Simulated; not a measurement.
## NaF (Fm-3m): F_i (8-fold void), q = 0

One charge state (0) of a self-interstitial in NaF (Fm-3m), run in a cell of 54 host atoms with 1 F put in.

Method: plane-wave PAW DFT, PBEsol, HSE06 and PBE0 form with 0.526 exact exchange; relaxation and single points of a defect supercell.

## Step 1: The structure

The cell holds 55 atoms: 27 Na and 28 F. Its edges and angles: a = 9.816 Å, b = 9.816 Å, c = 9.816 Å, α = 60.0°, β = 60.0°, γ = 60.0°. It derives from NaF (space group Fm-3m). Nearest the centre at fractional (0.250, 0.250, 0.917): F55 at 0.00 Å, Na25 at 2.00 Å, F6 at 2.00 Å, Na29 at 2.00 Å, F12 at 2.00 Å, Na7 at 2.00 Å, Na19 at 2.00 Å, F24 at 2.00 Å.

Coordinates:

```xyz
55
Lattice="0.0000 6.9412 6.9412 6.9412 0.0000 6.9412 6.9412 6.9412 0.0000" Properties=species:S:1:pos:R:3 pbc="T T T"
Na    0.0000    0.0000    0.0000
F     2.3138    2.3138    2.3138
Na    2.3137    2.3137    0.0000
F     4.6275    4.6275    2.3138
Na    4.6275    4.6275    0.0000
F     6.9412    6.9412    2.3138
Na    2.3137    0.0000    2.3137
F     4.6275    2.3138    4.6275
Na    4.6274    2.3137    2.3137
F     6.9412    4.6275    4.6275
Na    6.9412    4.6275    2.3137
F     9.2550    6.9412    4.6275
Na    4.6275    0.0000    4.6275
F     6.9412    2.3138    6.9412
Na    6.9412    2.3137    4.6275
F     9.2550    4.6275    6.9412
Na    9.2550    4.6275    4.6275
F    11.5687    6.9412    6.9412
Na    0.0000    2.3137    2.3137
F     2.3138    4.6275    4.6275
Na    2.3137    4.6274    2.3137
F     4.6275    6.9412    4.6275
Na    4.6275    6.9412    2.3137
F     6.9412    9.2550    4.6275
Na    2.3137    2.3137    4.6274
F     4.6275    4.6275    6.9412
Na    4.6274    4.6274    4.6274
F     6.9412    6.9412    6.9412
Na    6.9412    6.9412    4.6274
F     9.2550    9.2550    6.9412
Na    4.6275    2.3137    6.9412
F     6.9412    4.6275    9.2550
Na    6.9412    4.6274    6.9412
F     9.2550    6.9412    9.2550
Na    9.2550    6.9412    6.9412
F    11.5687    9.2550    9.2550
Na    0.0000    4.6275    4.6275
F     2.3138    6.9412    6.9412
Na    2.3137    6.9412    4.6275
F     4.6275    9.2550    6.9412
Na    4.6275    9.2550    4.6275
F     6.9412   11.5687    6.9412
Na    2.3137    4.6275    6.9412
F     4.6275    6.9412    9.2550
Na    4.6274    6.9412    6.9412
F     6.9412    9.2550    9.2550
Na    6.9412    9.2550    6.9412
F     9.2550   11.5687    9.2550
Na    4.6275    4.6275    9.2550
F     6.9412    6.9412   11.5687
Na    6.9412    6.9412    9.2550
F     9.2550    9.2550   11.5687
Na    9.2550    9.2550    9.2550
F    11.5687   11.5687   11.5687
F     8.0981    8.0981    3.4706
```

The host's dielectric constants go in as inputs: 1.90 for the electrons alone, 5.29 with the ions, computed on the host (DFPT, PBEsol).

The cell's shortest repeat is 9.8 Å.

The run is spin-polarised, with the moment locked to 1 μB.

## Step 2: Relaxing the atoms, PBEsol

Each atom starts 0.05 Å or so off its site in a random direction: a symmetric start keeps its symmetry, and would miss off-centre moves and Jahn–Teller distortions. Forces are taken at one point at (¼, ¼, ¼). The electron count is odd, so at least one spin is unpaired; this run locks the moment at 1 μB.

q0_M1.relax/input.yaml reads:

```yaml
crystal:
  lattice:
    - [0.0, 2.31374787, 2.31374787]
    - [2.31374787, 0.0, 2.31374787]
    - [2.31374787, 2.31374787, 0.0]
  atoms:
    - { symbol: Na, position: [0.0, 0.0, 0.0] }
    - { symbol: F, position: [0.5, 0.5, 0.5] }
  supercell: [3, 3, 3]
  defects: [{ interstitial: { symbol: F, position: [0.25, 0.25, 0.916667] } }]
basis:
  ecutwfc: 420
  xc_grid: 2
hamiltonian:
  xc: pbesol
kpoints:
  mp_grid: { grid: [1, 1, 1], shift: [0.25, 0.25, 0.25] }
magnetization:
  spin_polarized: true
  initial_magnetization: 1
  spin_locking: { lock_magnetization: hard }
scf:
  occupations: { method: fixed }
  max_iter: 80
output:
  forces: true
  charged_corrections:
    epsilon: 1.9
    static_epsilon: 5.29
    defect_position: [0.25, 0.25, 0.916667]
relax:
  f_tol: 0.02
  max_steps: 60
  random_displacement: { amplitude: 0.05, seed: 9762 }
checkpoint:
  write: "../q0_M1.relax.run"
  compress: false
  write_wavefunctions: true
  write_every: 100000
```

Launch:

```
dft run input.yaml --threads 32 --pin off --max-ram 84787MiB --backend cuda --events-out ev --progress --plain --runs-dir out --max-vram 78GiB
```

Numbers of over 12 decimals in the logs are rounded to 6 here.

The log of the run:

```text
[... repeated set-up lines and file paths are left out, and long positions are rounded to six places ...]
Engine: dft, aarch64-unknown-linux-gnu
Pseudopotentials: kind: paw
Pseudopotential: Na, paw, valence charge 9, recommended cutoff 420 eV (normal), Na.paw
Pseudopotential: F, paw, valence charge 7, recommended cutoff 420 eV (normal), F.paw
Functional definition: PBEsol
  exchange = pbesol_x
  correlation = pbesol_c
device memory: the entry about to start is reckoned to put 5.2 GiB on a device that reports 174.2 GiB free (of which the cap on the GPU budget leaves the run 78.0 GiB)
GPU FFT provider: cuFFT
GPU libraries: cuBLAS 13.8.1, cuFFT 12.4.0, cuSOLVER 12.3.2
GPU matrix products: emulated (plane waves: as basis.precision tells), large ones in fixed point in workspaces of 1.00 GiB
Crystal: 55 atoms, lattice volume = 668.870 Å³
Basis set: ecut = 420 eV, 13107 PW (Γ), exchange–correlation on 144×144×144 points (8 copies of the dense FFT grid, shifted against one another)
Bands: 275, of which v1, the nominal top of the filled ones, is band 220 counted from 1 (219 counted from 0)
Symmetry: 1 space group operations
k-points: 1
Non-local potential: Na, projectors of the file, l = 0: 3, l = 1: 2, l = 2: 1
Non-local potential: F, projectors of the file, l = 0: 2, l = 1: 2, l = 2: 1
PAW form: soft (Blöchl's): semilocal exchange-correlation on the pseudo side does not see the compensation charge
PAW frozen core: Na, regenerated for the run's functional, and the local potential with it (the file was generated under x = pbe(κ = 0.804, μ = 0.219515), c = pbe(β = 0.066725))
PAW frozen core: F, regenerated for the run's functional, and the local potential with it (the file was generated under x = pbe(κ = 0.804, μ = 0.219515), c = pbe(β = 0.066725))
PAW one-centre angular grid: Na, 110 points (default); XC on 64 Gauss nodes
PAW one-centre angular grid: F, 110 points (default); XC on 64 Gauss nodes
Initial density: superposition of atomic densities (chi_scale 0.1, normalization cell, long waves kept (reshape's long-wave potential 0.46 eV rms))
Starting moments: Σ|m| = 1 μB on 55 of 55 sites
Initial wavefunctions: pseudopotential atomic-orbital guess
GPU buffer pool allocated for 373248 grid points (all kernels)
GPU transforms: local potential and band sums: pruned to the plane-wave sphere, on 72×72×72
Functional: x = pbesol(κ = 0.804, μ = 0.123457), c = pbesol(β = 0.046)
SCF iter   1: F=—  HF=-62402.034851 eV  |Δ(HF+E_count)|=         —  Δρ=1.14e-1 (↑1.07e-1 ↓1.14e-1)  dr2=2.77e2  dr2_m=7.54e-1  M=1.000 μB ∫|m|=1.042 μB  Hψ=1540
preconditioner: auto → Resta (q_TF=auto, 2.543 Å⁻¹)  ε∞=4.3  [insulator: Δε(μ)=0.116 eV  Ē_g=10.175 eV  n_scr=168 (ndim 8)  ℏωp=18.6 eV  f_vac=0.000  ε∞_Penn≈4.3]
spin=Collinear: Resta preconditioning applied to the charge; magnetization (m = ρ↑ − ρ↓) channel mixes plain (no charge-response kernel on spin).
SCF iter   2: F=—  HF=-62342.727123 eV  |Δ(HF+E_count)|=    5.93e1  Δρ=4.89e-2 (↑4.46e-2 ↓4.89e-2)  dr2=4.70e1  dr2_m=6.04e-1  M=1.000 μB ∫|m|=1.069 μB  Hψ=1163
SCF iter   3: F=—  HF=-62329.808732 eV  |Δ(HF+E_count)|=    1.29e1  Δρ=3.14e-2 (↑2.09e-2 ↓3.14e-2)  dr2=1.41e1  dr2_m=8.69e-1  M=1.000 μB ∫|m|=1.099 μB  Hψ=984
SCF iter   4: F=—  HF=-62326.052400 eV  |Δ(HF+E_count)|=    3.76e0  Δρ=1.71e-2 (↑1.12e-2 ↓1.71e-2)  dr2=4.20e0  dr2_m=3.23e-1  M=1.000 μB ∫|m|=1.078 μB  Hψ=765
SCF iter   5: F=—  HF=-62324.927242 eV  |Δ(HF+E_count)|=    1.13e0  Δρ=1.63e-2 (↑5.13e-3 ↓1.63e-2)  dr2=1.72e0  dr2_m=3.13e-1  M=1.000 μB ∫|m|=1.102 μB  Hψ=804
SCF iter   6: F=—  HF=-62324.771741 eV  |Δ(HF+E_count)|=   1.56e-1  Δρ=1.26e-2 (↑3.07e-3 ↓1.26e-2)  dr2=6.84e-1  dr2_m=2.02e-1  M=1.000 μB ∫|m|=1.084 μB  Hψ=977
SCF iter   7: F=—  HF=-62324.718726 eV  |Δ(HF+E_count)|=   5.30e-2  Δρ=3.57e-3 (↑1.78e-3 ↓3.57e-3)  dr2=1.11e-1  dr2_m=1.43e-2  M=1.000 μB ∫|m|=1.080 μB  Hψ=734
SCF iter   8: F=—  HF=-62324.747117 eV  |Δ(HF+E_count)|=   2.84e-2  Δρ=2.69e-2 (↑8.61e-4 ↓2.69e-2)  dr2=2.33e0  dr2_m=1.10e0  M=1.000 μB ∫|m|=1.097 μB  Hψ=870  recentre
SCF iter   9: F=—  HF=-62324.734436 eV  |Δ(HF+E_count)|=   1.27e-2  Δρ=2.22e-3 (↑1.06e-3 ↓2.22e-3)  dr2=4.44e-2  dr2_m=5.57e-3  M=1.000 μB ∫|m|=1.080 μB  Hψ=653
SCF iter  10: F=—  HF=-62324.753143 eV  |Δ(HF+E_count)|=   1.87e-2  Δρ=5.20e-3 (↑4.26e-4 ↓5.20e-3)  dr2=7.00e-2  dr2_m=4.02e-2  M=1.000 μB ∫|m|=1.081 μB  Hψ=733  recentre
SCF iter  11: F=—  HF=-62324.749083 eV  |Δ(HF+E_count)|=   4.06e-3  Δρ=4.74e-3 (↑2.89e-4 ↓4.74e-3)  dr2=5.14e-2  dr2_m=3.40e-2  M=1.000 μB ∫|m|=1.080 μB  Hψ=785
SCF iter  12: F=—  HF=-62324.754761 eV  |Δ(HF+E_count)|=   5.68e-3  Δρ=2.54e-3 (↑5.97e-4 ↓2.54e-3)  dr2=2.81e-2  dr2_m=8.31e-3  M=1.000 μB ∫|m|=1.081 μB  Hψ=731
SCF iter  13: F=—  HF=-62324.753979 eV  |Δ(HF+E_count)|=   7.82e-4  Δρ=2.14e-3 (↑1.41e-4 ↓2.14e-3)  dr2=1.51e-2  dr2_m=6.95e-3  M=1.000 μB ∫|m|=1.081 μB  Hψ=732
SCF iter  14: F=—  HF=-62324.755791 eV  |Δ(HF+E_count)|=   1.81e-3  Δρ=2.28e-3 (↑3.69e-5 ↓2.28e-3)  dr2=1.62e-2  dr2_m=7.89e-3  M=1.000 μB ∫|m|=1.080 μB  Hψ=452
SCF iter  15: F=—  HF=-62324.757707 eV  |Δ(HF+E_count)|=   1.92e-3  Δρ=2.26e-3 (↑4.83e-5 ↓2.26e-3)  dr2=1.69e-2  dr2_m=7.74e-3  M=1.000 μB ∫|m|=1.080 μB  Hψ=644
SCF iter  16: F=—  HF=-62324.774548 eV  |Δ(HF+E_count)|=   1.68e-2  Δρ=2.65e-2 (↑2.73e-4 ↓2.65e-2)  dr2=2.37e0  dr2_m=1.06e0  M=1.000 μB ∫|m|=1.103 μB  Hψ=731  recentre
SCF iter  17: F=—  HF=-62324.755305 eV  |Δ(HF+E_count)|=   1.92e-2  Δρ=1.84e-3 (↑2.44e-5 ↓1.84e-3)  dr2=1.09e-2  dr2_m=5.17e-3  M=1.000 μB ∫|m|=1.080 μB  Hψ=800
SCF iter  18: F=—  HF=-62324.750226 eV  |Δ(HF+E_count)|=   5.08e-3  Δρ=1.75e-3 (↑2.03e-5 ↓1.75e-3)  dr2=1.01e-2  dr2_m=4.71e-3  M=1.000 μB ∫|m|=1.080 μB  Hψ=521
SCF iter  19: F=—  HF=-62324.752266 eV  |Δ(HF+E_count)|=   2.04e-3  Δρ=1.61e-3 (↑9.23e-6 ↓1.61e-3)  dr2=8.64e-3  dr2_m=3.99e-3  M=1.000 μB ∫|m|=1.080 μB  Hψ=450
SCF iter  20: F=—  HF=-62324.751912 eV  |Δ(HF+E_count)|=   3.54e-4  Δρ=1.40e-3 (↑1.01e-5 ↓1.40e-3)  dr2=6.47e-3  dr2_m=3.00e-3  M=1.000 μB ∫|m|=1.079 μB  Hψ=450
SCF iter  21: F=-62324.746272 eV  HF=-62324.751750 eV  |Δ(HF+E_count)|=   1.62e-4  Δρ=2.47e-3 (↑3.15e-5 ↓2.47e-3)  dr2=1.28e-2  dr2_m=9.29e-3  M=1.000 μB ∫|m|=1.075 μB  Hψ=451  recentre
SCF iter  22: F=-62324.749677 eV  HF=-62324.751763 eV  |Δ(HF+E_count)|=   1.39e-5  Δρ=1.07e-3 (↑2.01e-5 ↓1.07e-3)  dr2=3.45e-3  dr2_m=1.76e-3  M=1.000 μB ∫|m|=1.078 μB  Hψ=450
SCF iter  23: F=-62324.607356 eV  HF=-62324.752099 eV  |Δ(HF+E_count)|=   3.36e-4  Δρ=8.18e-3 (↑7.88e-5 ↓8.18e-3)  dr2=2.22e-1  dr2_m=1.02e-1  M=1.000 μB ∫|m|=1.063 μB  Hψ=648  recentre
[...]
SCF iter  35: F=-62324.751355 eV  HF=-62324.751678 eV  |Δ(HF+E_count)|=   2.35e-6  Δρ=3.97e-4 (↑9.78e-6 ↓3.97e-4)  dr2=5.07e-4  dr2_m=2.41e-4  M=1.000 μB ∫|m|=1.075 μB  Hψ=450
SCF iter  36: F=-62324.751618 eV  HF=-62324.751672 eV  |Δ(HF+E_count)|=   6.11e-6  Δρ=1.85e-4 (↑3.24e-6 ↓1.85e-4)  dr2=9.52e-5  dr2_m=5.32e-5  M=1.000 μB ∫|m|=1.075 μB  Hψ=643
SCF iter  37: F=-62324.751486 eV  HF=-62324.751674 eV  |Δ(HF+E_count)|=   1.76e-6  Δρ=3.06e-4 (↑1.91e-6 ↓3.06e-4)  dr2=2.97e-4  dr2_m=1.43e-4  M=1.000 μB ∫|m|=1.074 μB  Hψ=726  recentre
SCF iter  38: F=-62324.751659 eV  HF=-62324.751672 eV  |Δ(HF+E_count)|=   2.11e-6  Δρ=9.91e-5 (↑1.91e-6 ↓9.91e-5)  dr2=2.39e-5  dr2_m=1.50e-5  M=1.000 μB ∫|m|=1.075 μB  Hψ=643
SCF iter  39: F=-62324.751666 eV  HF=-62324.751671 eV  |Δ(HF+E_count)|=   5.98e-8  Δρ=8.65e-5 (↑2.58e-6 ↓8.65e-5)  dr2=1.45e-5  dr2_m=1.14e-5  M=1.000 μB ∫|m|=1.075 μB  Hψ=726
SCF iter  40: F=-62324.751666 eV  HF=-62324.751671 eV  |Δ(HF+E_count)|=   7.78e-8  Δρ=7.03e-5 (↑1.80e-6 ↓7.03e-5)  dr2=1.14e-5  dr2_m=7.56e-6  M=1.000 μB ∫|m|=1.075 μB  Hψ=1273
SCF iter  41: F=-62324.751671 eV  HF=-62324.751671 eV  |Δ(HF+E_count)|=   6.40e-8  Δρ=1.40e-5 (↑6.72e-7 ↓1.40e-5)  dr2=4.34e-7  dr2_m=2.98e-7  M=1.000 μB ∫|m|=1.075 μB  Hψ=943
SCF iter  42: F=-62324.751671 eV  HF=-62324.751671 eV  |Δ(HF+E_count)|=  4.29e-10  Δρ=1.13e-5 (↑2.82e-7 ↓1.13e-5)  dr2=4.02e-7  dr2_m=1.95e-7  M=1.000 μB ∫|m|=1.075 μB  Hψ=834
at 3 of the mixer's solves, the last at iteration 36, it left a direction of its history that read negative out of its fit and stepped the other way along it
SCF 1 converged in 42 iterations: F = -62324.751671 eV  dr2 = 4.02e-7
  greatest PAW one-centre occupation: 0.999 electrons in one spin orbital (limit 2), on the Na atom at site 6 (counted from 0), in its partial waves of l = 0
relax step   1: F+E_penalty+E_count = -62324.75167106 eV  Δ(F+E_penalty+E_count) = +0.000e0 eV  max|allowed force component| = 2.306e0 eV/Å  Δτ_max = 0.0000 Å  (42 SCF iters, dr2 threshold 1.00e-5 eV, accepted)
[... the SCF cycles and remarks between the steps are left out from here to the last step ...]
relax step   2: F+E_penalty+E_count = -62326.31355627 eV  Δ(F+E_penalty+E_count) = -1.562e0 eV  max|allowed force component| = 1.027e0 eV/Å  Δτ_max = 0.1768 Å  (9 SCF iters, dr2 threshold 1.00e-4 eV, accepted)
relax step   3: F+E_penalty+E_count = -62327.04931809 eV  Δ(F+E_penalty+E_count) = -7.358e-1 eV  max|allowed force component| = 6.291e-1 eV/Å  Δτ_max = 0.2000 Å  (8 SCF iters, dr2 threshold 6.59e-5 eV, accepted)
relax step   4: F+E_penalty+E_count = -62327.26159607 eV  Δ(F+E_penalty+E_count) = -2.123e-1 eV  max|allowed force component| = 3.698e-1 eV/Å  Δτ_max = 0.1951 Å  (7 SCF iters, dr2 threshold 7.85e-5 eV, accepted)
relax step   5: F+E_penalty+E_count = -62327.35900708 eV  Δ(F+E_penalty+E_count) = -9.741e-2 eV  max|allowed force component| = 1.263e-1 eV/Å  Δτ_max = 0.2000 Å  (7 SCF iters, dr2 threshold 4.73e-5 eV, accepted)
relax step   6: F+E_penalty+E_count = -62327.39954396 eV  Δ(F+E_penalty+E_count) = -4.054e-2 eV  max|allowed force component| = 1.359e-1 eV/Å  Δτ_max = 0.2000 Å  (8 SCF iters, dr2 threshold 1.86e-6 eV, accepted)
relax step   7: F+E_penalty+E_count = -62327.41391790 eV  Δ(F+E_penalty+E_count) = -1.437e-2 eV  max|allowed force component| = 2.034e-2 eV/Å  Δτ_max = 0.1317 Å  (8 SCF iters, dr2 threshold 2.16e-6 eV, accepted)
SCF iter   1: F=—  HF=-62327.401263 eV  |Δ(HF+E_count)|=         —  Δρ=3.70e-3 (↑9.16e-4 ↓3.70e-3)  dr2=2.83e-2  dr2_m=2.13e-2  M=1.000 μB ∫|m|=1.100 μB  Hψ=925
SCF iter   2: F=—  HF=-62327.405452 eV  |Δ(HF+E_count)|=   4.19e-3  Δρ=2.51e-3 (↑7.03e-4 ↓2.51e-3)  dr2=8.33e-3  dr2_m=1.04e-2  M=1.000 μB ∫|m|=1.100 μB  Hψ=867
SCF iter   3: F=—  HF=-62327.413481 eV  |Δ(HF+E_count)|=   8.03e-3  Δρ=1.14e-3 (↑2.97e-4 ↓1.14e-3)  dr2=4.45e-3  dr2_m=1.95e-3  M=1.000 μB ∫|m|=1.100 μB  Hψ=839
SCF iter   4: F=—  HF=-62327.416149 eV  |Δ(HF+E_count)|=   2.67e-3  Δρ=1.46e-4 (↑6.17e-5 ↓1.46e-4)  dr2=6.43e-5  dr2_m=4.52e-5  M=1.000 μB ∫|m|=1.100 μB  Hψ=838
SCF iter   5: F=—  HF=-62327.414965 eV  |Δ(HF+E_count)|=   1.18e-3  Δρ=5.74e-5 (↑2.86e-5 ↓5.74e-5)  dr2=2.58e-5  dr2_m=3.99e-6  M=1.000 μB ∫|m|=1.100 μB  Hψ=835
SCF iter   6: F=—  HF=-62327.414960 eV  |Δ(HF+E_count)|=   4.55e-6  Δρ=8.96e-6 (↑6.01e-6 ↓8.96e-6)  dr2=6.86e-7  dr2_m=1.81e-7  M=1.000 μB ∫|m|=1.100 μB  Hψ=835
iter 7 did not close the SCF: its close was put off for a magnetic moment that had not settled (scf_convergence_deferred on its scf_iter line)
SCF iter   7: F=-62327.414961 eV  HF=-62327.414961 eV  |Δ(HF+E_count)|=   6.49e-8  Δρ=2.49e-6 (↑2.33e-6 ↓2.49e-6)  dr2=9.08e-8  dr2_m=7.74e-9  M=1.000 μB ∫|m|=1.100 μB  Hψ=1409
SCF iter   8: F=-62327.414961 eV  HF=-62327.414961 eV  |Δ(HF+E_count)|=   1.62e-8  Δρ=1.42e-6 (↑1.29e-6 ↓1.42e-6)  dr2=2.96e-8  dr2_m=8.36e-10  M=1.000 μB ∫|m|=1.100 μB  Hψ=1393
SCF 8 converged in 8 iterations: F = -62327.414961 eV  dr2 = 2.96e-8
relax step   8: F+E_penalty+E_count = -62327.41496053 eV  Δ(F+E_penalty+E_count) = -1.043e-3 eV  max|allowed force component| = 9.327e-3 eV/Å  Δτ_max = 0.0367 Å  (8 SCF iters, accepted)
NSCF: frozen V_eff on 1 k-points
the band table was solved once a step of the walk had ended and its energy, with any forces and stress, was formed, with the checks that follow a solve (2414 applications of the Hamiltonian). They found nothing against the state; [...]
SCF converged after 8 iterations
Stability checked in part: among states of this total moment the steps that led to this state did not find it unstable. No probe was made; neither looks for a lower state of another moment (fixed_total_moment; see scf.lower_state_search)
Magnetization: 1.0000 μB (220.0000 up, 219.0000 down)
Absolute magnetization: 1.1014 μB (∫|ρ↑−ρ↓|, with the PAW one-centre terms)
Spin contamination: 0.0020 ħ² per cell (⟨S²⟩ above its minimum at these occupations)
Per-site moments (μB) at R_I (Å): [(3.9346284748724375e-5, 0.932788), (0.020075, 0.932134), (7.802302876363324e-7, 0.932336), [... 6 left out ...]
Free energy (F): -62327.414961 eV
Harris-Foulkes:  -62327.414961 eV  (|F-HF|=1.27e-8)
Internal energy: -62327.414961 eV  (E = F + TS)
E sigma→0 (E₀):  -62327.414961 eV
Fermi energy:    1.452368 (↑ 1.452368, ↓ 1.200316) eV
--- Per-component energies (eV) ---
  E_band       = -6273.813873
  E_kinetic    = 9077.900204
  E_local      = -45980.144855  (includes V_loc(G=0)·N_el)
  E_nonlocal   = 5202.225385
  E_hartree    = 16266.257688
  E_xc         = -3267.396590
  E_vxc        = -4218.141109  (∫ρ·V_xc dr)
  E_paw        = -12262.954319  (= ΣΔE_a)
  E_vpaw       = -2888.219278  (= ΣTr[D̂ρ^β])
  E_aug_tail   = 0.055929  (compensation charges beyond the density's cutoff)
  E_ewald      = -31366.023527
  E_core_change = 2.665126  (= ΣΔE_core)
  E_smearing   = -0.000000  (= −TS)
  E_closure    = 0.000000  (closes the sum)
  Σ components = -62327.414961   (vs F -62327.414961, Δ=0.00e0)
--- Forces (eV/Å), atoms counted from 1 ---
  atom   1  Na    -0.00119941    -0.00210931    -0.00049523
  atom   2  F     -0.00148085    -0.00064115     0.00033854
  [... 3 atoms left out ...]
  atom   6  F     -0.00052765     0.00196279    -0.00013871
  [... 49 more lines of this table ...]
  max |Σ_I F_I| component: 9.91e-5 eV/Å
--- Band table (eV) ---
  k-point 0 ↑: bands = ["-45.7208", "-45.7181", "-45.7130", "-45.7107", "-45.7087", "-45.7064", "-45.6342", "-45.6311", "-45.6302", [... rest cut ...]
  k-point 0 ↓: bands = ["-45.7208", "-45.7181", "-45.7130", "-45.7108", "-45.7087", "-45.7064", "-45.6342", "-45.6311", "-45.6303", [... rest cut ...]
--- Relaxed structure (8 steps of the walk, 8 accepted, 0 SCFs on fresh bases) ---
  F+E_penalty+E_count = -62327.41496053 eV   max|allowed force component| = 9.327e-3 eV/Å
  atoms:
    - { symbol: Na, position: [0.001366, -0.003753, 0.001785] }
    - { symbol: F, position: [0.167936, 0.155093, 0.178210] }
    [... 3 atoms left out ...]
    - { symbol: F, position: [0.166993, 0.156244, 0.832500] }
  [... 49 more lines of this table ...]
```

The job ended after 6.6 s (1 × NVIDIA GB200 with 32 threads of Arm Neoverse V2, shared host; peak memory 1.5 GiB; 25 s of CPU time).

Relaxation path:

| step | energy less that of the first step (eV) | largest force component (eV/Å) |
| --- | --- | --- |
| 1 | 0.0000 | 2.3058 |
| 2 | -1.5619 | 1.0268 |
| 3 | -2.2976 | 0.6291 |
| 4 | -2.5099 | 0.3698 |
| 5 | -2.6073 | 0.1263 |
| 6 | -2.6479 | 0.1359 |
| 7 | -2.6622 | 0.0203 |
| 8 | -2.6633 | 0.0093 |

The atoms that moved most (Å, from the sites as typed, ahead of the random displacement, the mean shift of all atoms taken out):

| atom | dx | dy | dz | length |
| --- | --- | --- | --- | --- |
| F55 | 0.587 | -0.548 | 0.628 | 1.019 |
| F12 | 0.519 | -0.558 | 0.478 | 0.900 |
| Na25 | 0.017 | 0.224 | 0.011 | 0.225 |
| Na17 | -0.057 | -0.181 | -0.051 | 0.197 |
| Na29 | -0.193 | -0.013 | 0.001 | 0.193 |
| Na13 | 0.150 | 0.053 | -0.042 | 0.165 |
| Na7 | -0.002 | -0.003 | -0.161 | 0.161 |
| Na35 | -0.038 | 0.044 | 0.119 | 0.132 |

The largest force component ends at 0.0093 eV/Å, within the tolerance of 0.02 eV/Å. The energy fell by 2.66 eV, counted from the randomly displaced start.

Neighbours of F55 at the end:

| atom | distance (Å) |
| --- | --- |
| F12 | 1.888 |
| Na25 | 2.087 |
| Na29 | 2.102 |
| Na7 | 2.117 |
| F24 | 2.613 |
| F2 | 2.646 |
| F6 | 2.676 |
| Na19 | 3.011 |
| Na35 | 3.061 |

[end of part 1 of 2]

[Logs are printed without paths, hosts, clocks, repeated set-up lines and the standing remarks that a program may print on its own settings, such as how far it seeks lower states.]

[Hosts, paths, dates, database ids (printed as entryN), source tags and the programs' standing remarks are cut or masked in the printed files.]

[A defect's name tells the site on which it was built; relaxed atoms can leave that site.]

[For some hosts the program warned that the k-mesh of the response run may be too coarse for force constants and the static dielectric constant; such warnings are not shown here.]
